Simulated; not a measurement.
# PtS2 (model structure): convergence and level of theory in optics

Settings are changed, step by step, from a base run on PtS2 (model structure). The structure is a model built here, which may or may not match a known phase.

Program: an electronic-structure code. Level of theory: DFT, PBE, plane-wave PAW, default files, scalar-relativistic, independent-particle optical response without local fields. Results are calculated unless marked as measured.

In doubt: masses and optical values from hybrid runs of this build are listed as unsure, which bears on optical spectra.

### Step 1. The structure

The cell holds 3 atoms: 1 Pt and 2 S. Cell: a = 3.457 Å, b = 3.457 Å, c = 28.499 Å, α = 90.0°, β = 90.0°, γ = 120.0°. All Se replaced by S in a single layer of PtSe2. Vacuum lies along c. The height across the vacuum is the one that the program set for its solve, not the one typed.

### Step 2. Relaxation

Spectra hang on bond lengths, so the cell is first brought to its minimum.

This step: DFT, PBE, plane-wave PAW, default files, scalar-relativistic, relaxation.

Contents of input.yaml:

```yaml
crystal:
  lattice:
    - [3.45658511, 0.0, 0.0]
    - [-1.72829255, 2.99349051, 0.0]
    - [0.0, 0.0, 18.531]
  atoms:
    - { symbol: Pt, position: [0.33333333, 0.66666667, 0.5] }
    - { symbol: S, position: [0.0, 0.0, 0.5633871] }
    - { symbol: S, position: [0.66666667, 0.33333333, 0.4366129] }
  periodic: [true, true, false]
kpoints:
  mp_grid: { grid: [9, 9, 1] }
scf:
  occupations: { method: fermi_dirac, width: 0.05 }
hamiltonian:
  xc: pbe
  pseudopotentials: { kind: paw }
output:
  forces: true
  stress: true
relax:
  f_tol: 0.02
  max_steps: 50
  cell: {}
```

Started as:

```sh
$ dft run input.yaml --threads 4 --pin off --max-ram 8192MiB --backend cpu --events-out ev --progress --plain --runs-dir out
```

Numbers of over 12 decimals in the logs are rounded to 6 here.

Log:

```text
[...]
F+E_penalty+E_count = -14328.25272208 eV   max|allowed force component| = 1.686e-3 eV/Å   (the final SCF, on the basis selected at the relaxed cell)
  cell:  # Å, volume = 315.4607 Å³
    - [3.575167, -2.9857842277705816e-9, 0]
    - [-1.787583, 3.096185, 0]
    - [0, 0, 28.4985054004]
  atoms:
    - { symbol: Pt, position: [0.333333, 0.666667, 0.325122] }
    - { symbol: S, position: [1.3254868583408437e-18, 6.627434291704201e-19, 0.368221] }
    - { symbol: S, position: [0.666667, 0.333333, 0.282024] }
[key lines of the parts left out:]
SCF converged after 7 iterations
Free energy (F): -14328.252722 eV
Fermi energy:    -5.465817 eV
P = ½ c Tr σ = 0.0090 N/m
```

The job ended after 4 s (4 threads of Intel Xeon Platinum 8559C (Emerald Rapids), shared host; peak memory 0.63 GiB).

With the open boundary the program solves in a cell lengthened to 28.5 Å along the normal; volumes below are of that cell.

Step by step:

```csv
step,energy less that of the first step (eV),largest force component (eV/Å),volume (Å³)
1,0.0000,1.8078,294.88
2,-0.2951,0.0897,310.74
3,-0.3000,0.0108,315.34
4,-0.3000,0.0021,315.46
5*,-0.3007,0.0017,315.46
```

Relaxation steps marked * repeat the geometry before them on a plane-wave basis chosen anew for their cell, so energy and pressure can jump there.

The run keeps the 12 symmetry operations that it works with, so distortions that break them were not tested.

```csv
cell as run,before,after,change
a (Å),3.457,3.575,+3.4 %
b (Å),3.457,3.575,+3.4 %
```

The atoms that moved most (Å, along periodic axes as changes of fractional coordinates times the final cell, across vacuum about the mean position):

```csv
atom,dx,dy,dz,length
S2,0.000,0.000,0.054,0.054
S3,0.000,0.000,-0.054,0.054
```

The relaxed structure:

```xyz
3
Lattice="3.5752 0.0000 0.0000 -1.7876 3.0962 0.0000 0.0000 0.0000 28.4985" Properties=species:S:1:pos:R:3
Pt    0.0000    2.0641    9.2655
S     0.0000    0.0000   10.4937
S     1.7876    1.0321    8.0373
```

The relaxation ends with a largest force component of 0.0017 eV/Å.

### Step 3. Spectrum

The spectrum is a sum over vertical transitions between filled and empty bands at the fixed density, so many empty bands are needed.

This step: DFT, PBE, plane-wave PAW, default files, scalar-relativistic, independent-particle optical response without local fields.

Contents of input.yaml:

```yaml
crystal:
  lattice:
    - [3.5751667523, -3.0e-09, 0.0]
    - [-1.7875833736, 3.0961852317, 0.0]
    - [0.0, 0.0, 17.46]
  atoms:
    - { symbol: Pt, position: [0.3333333333, 0.6666666667, 0.5] }
    - { symbol: S, position: [0.0, 0.0, 0.5703456435] }
    - { symbol: S, position: [0.6666666667, 0.3333333333, 0.4296543565] }
kpoints:
  mp_grid: { grid: [9, 9, 1] }
scf:
  occupations: { method: fixed }
hamiltonian:
  xc: pbe
  pseudopotentials: { kind: paw }
output:
  optics:
    e_range: [0, 20]
    de: 0.05
    sigma: 0.1
    nscf_kmesh: { grid: [15, 15, 1] }
    bands: { spectra_wanted_up_to: 20 }
```

Log:

```text
[...]
Crystal: 3 atoms, lattice volume = 193.271 Å³
Basis set: ecut = 420 eV, 3701 PW (Γ)
Bands: 19, of which v1, the nominal top of the filled ones, is band 15 counted from 1 (14 counted from 0)
[...]
k-points: 12 of 81
[...]
SCF 1 converged in 10 iterations: F = -14328.252679 eV  dr2 = 2.33e-12
[...]
SCF converged after 10 iterations
Free energy (F): -14328.252679 eV
[...]
Fermi energy:    -1.730812 eV
[...]
(head of the table of spectra)
# eps_inf(xx yy zz) = 5.679492 5.679492 3.210132
# eps_inf_bands = all
# eps_inf_summed_bands(xx yy zz) = 5.654268 5.654268 3.184070
# eps_inf_completed(xx yy zz) = 5.679492 5.679492 3.210132
# k_sum = mesh_cells
# eps2_relative_error = 0.0012
# eps_inf_relative_error = 0.0038
# f_sum_n_eff(xx yy zz) = 21.068282 21.068282 20.918631 of n_electrons = 30.000000
# f_sum_n_eff_momentum_only(xx yy zz) = 20.813071 20.813071 20.689696
# n_bands = 75
# n_bands_set_by = photon_energy
# valid_up_to_ev = 26.036982
# evaluated_top_ev = 128.550000
# all_electron_strengths = true
# band_completion = completed
# lanczos_steps = 7
# wanted_up_to_ev = 20.000000
# change_inside_cells = 0.0013 (estimated)
```

Elapsed: 11 s, on 4 threads; peak memory 1.1 GiB.

Read-outs, printed or worked out from the files:

* static polarisability along x: 6.502 Å
* onset (0.5 % absorbance, or the direct gap if higher): 1.919 eV
* strongest absorbance peak: 2.102 eV
* peak absorbance: 19.06 %
* least direct gap on the mesh: 1.919 eV
* bands summed: 75
* spectra valid up to: 26.04 eV
* program's estimate of the k-sum error in Im epsilon: 0.12 %
* electrons in the f-sum: 21.07

The absorbance of the free sheet, E ∥ x or y has structure finer than the step of the table below, so its rows give means over 0.5 eV, whole bins alone (the curve runs from 0 to 20 eV). Peaks (eV: height): 2.10: 19.1, 3.05: 15.4, 5.60: 8.82, 7.10: 18.0, 12.20: 14.4, 14.10: 9.92.

The absorbance of the free sheet, E ∥ x or y by photon energy; means over each step:

```csv
photon energy (eV),"absorbance of the free sheet, E ∥ x or y (%)"
1.0,0
1.5,0.00536
2.0,11.1
2.5,14.9
3.0,14.0
3.5,10.4
4.0,9.94
4.5,7.90
5.0,3.95
5.5,6.45
6.0,6.16
6.5,12.6
7.0,17.0
7.5,12.1
8.0,9.87
8.5,6.84
9.0,5.28
9.5,5.08
10.0,6.71
10.5,7.44
11.0,9.42
11.5,11.7
12.0,13.2
12.5,12.9
13.0,9.68
13.5,9.22
14.0,8.65
14.5,6.99
15.0,6.68
15.5,5.71
16.0,4.75
16.5,4.20
17.0,3.61
17.5,3.81
18.0,3.20
18.5,3.05
19.0,2.50
19.5,2.34
```

### Step 4. Hybrid HSE06

With a share of exact exchange the empty bands move up; the electron-hole attraction is still left out at this level.

This step: DFT, HSE06, plane-wave PAW, default files, scalar-relativistic, independent-particle optical response without local fields.

Changes to input.yaml since step 3:

```diff
@@ -10,7 +10,8 @@
 kpoints:
-  mp_grid: { grid: [9, 9, 1] }
+  mp_grid: { grid: [5, 5, 1] }
 scf:
   occupations: { method: fixed }
+  n_extra_bands: 16
 hamiltonian:
-  xc: pbe
+  xc: hse06
   pseudopotentials: { kind: paw }
@@ -20,4 +21,4 @@
     de: 0.05
-    sigma: 0.1
-    nscf_kmesh: { grid: [15, 15, 1] }
-    bands: { spectra_wanted_up_to: 20 }
+    sigma: 0.15
+    nscf_kmesh: { grid: [9, 9, 1] }
+    bands: scf
```

Log:

```text
[...]
Crystal: 3 atoms, lattice volume = 193.271 Å³
Basis set: ecut = 420 eV, 3701 PW (Γ)
Bands: 31, of which v1, the nominal top of the filled ones, is band 15 counted from 1 (14 counted from 0)
[...]
k-points: 5 of 25
[...]
SCF 4 converged in 4 iterations: F = -14331.501179 eV  dr2 = 9.16e-12
[...]
Free energy (F): -14331.501179 eV
[...]
Fermi energy:    -2.457616 eV
[...]
(head of the table of spectra)
# eps_inf(xx yy zz) = 4.145865 4.145865 2.604863
# eps_inf_bands = summed_by_request
# eps_inf_summed_bands(xx yy zz) = 4.145865 4.145865 2.604863
# k_sum = mesh_points (a hybrid's exchange is known at the k-points alone)
# f_sum_n_eff(xx yy zz) = 18.232676 18.232676 16.625654 of n_electrons = 30.000000
# f_sum_n_eff_momentum_only(xx yy zz) = 14.131288 14.131288 13.193228
# n_bands = 31
# valid_up_to_ev = 10.936664
# loss_band_truncation_warned_of = loss_summed_bands_xx loss_summed_bands_yy loss_summed_bands_zz
# evaluated_top_ev = 118.750000
# all_electron_strengths = true
```

The job ended after 4.5 min (4 threads; peak memory 1.6 GiB).

Read-outs, printed or worked out from the files:

* static polarisability along x: 4.371 Å
* least direct gap on the mesh: 2.706 eV
* bands summed: 31
* spectra valid up to: 10.94 eV
* electrons in the f-sum: 18.23

The sum runs over mesh points 0.23 Å⁻¹ apart with no interpolation, so peaks are partly noise of the mesh and static values carry its error.

The runs together. Absorbance of the free sheet against photon energy; read off at these points:

```csv
photon energy (eV),base run (%),hybrid HSE06 (%)
1.50,0,0
2.00,14.5,0
2.10,19.1,0
2.50,14.3,0.815
3.00,15.1,20.7
3.50,9.56,16.0
3.70,10.7,20.6
3.75,11.3,20.1
4.00,9.37,14.5
4.50,8.76,4.18
5.00,3.67,13.5
5.50,7.06,6.10
6.00,4.94,2.24
6.50,12.7,3.91
7.00,16.7,5.26
7.10,18.0,2.90
7.50,11.7,7.66
8.00,11.3,8.12
8.50,6.92,18.8
9.00,4.94,17.6
9.50,5.00,5.62
10.00,7.20,6.53
10.50,7.55,4.30
11.00,10.0,-
11.50,12.7,-
12.00,12.9,-
12.20,14.4,-
12.50,13.3,-
13.00,8.42,-
13.50,9.61,-
14.00,9.19,-
14.50,6.61,-
15.00,6.93,-
15.50,5.50,-
16.00,4.69,-
16.50,4.30,-
17.00,3.74,-
17.50,3.90,-
18.00,3.23,-
18.50,3.11,-
19.00,2.52,-
19.50,2.40,-
20.00,2.20,-
```

The static polarisability goes from 6.50 to 4.37 Å and the least direct gap goes from 1.92 to 2.71 eV, at 26 times the base run's time. The lines are 0.15 eV wide here and 0.1 eV there, which moves peaks by itself. Part of this change is the error of a sum at mesh points without interpolation, not the method.

### Step 5. Summary of results

```
static polarisability along x                         : 6.50 Å
onset (0.5 % absorbance, or the direct gap if higher) : 1.92 eV
strongest absorbance peak                             : 2.10 eV
peak absorbance                                       : 19.1 %
```

What this shows: The static polarisability moves in “hybrid HSE06” (-33 %, partly through the sum over k). Lines 0.1 eV wide carry a tail of absorption under the direct gap, past the threshold already at 1.80 eV. Excitons and phonon-assisted transitions are missing, and so are local fields; PBE gaps are as a rule too small, which pulls the onset down and the polarisability up. In the base run ε includes the program's bounded estimate of what the bands above those summed add. Spin-orbit coupling is left out although heavy atoms are present. In the base run the cell is 17.5 Å high, and the in-plane polarisability is (ε − 1) times that height over 4π; a run in another cell uses its own height.

[Logs are printed without paths, hosts, clocks, repeated set-up lines and the standing remarks that a program may print on its own settings, such as how far it seeks lower states.]

[Hosts, paths, dates, database ids (printed as entryN), source tags and the programs' standing remarks are cut or masked in the printed files.]
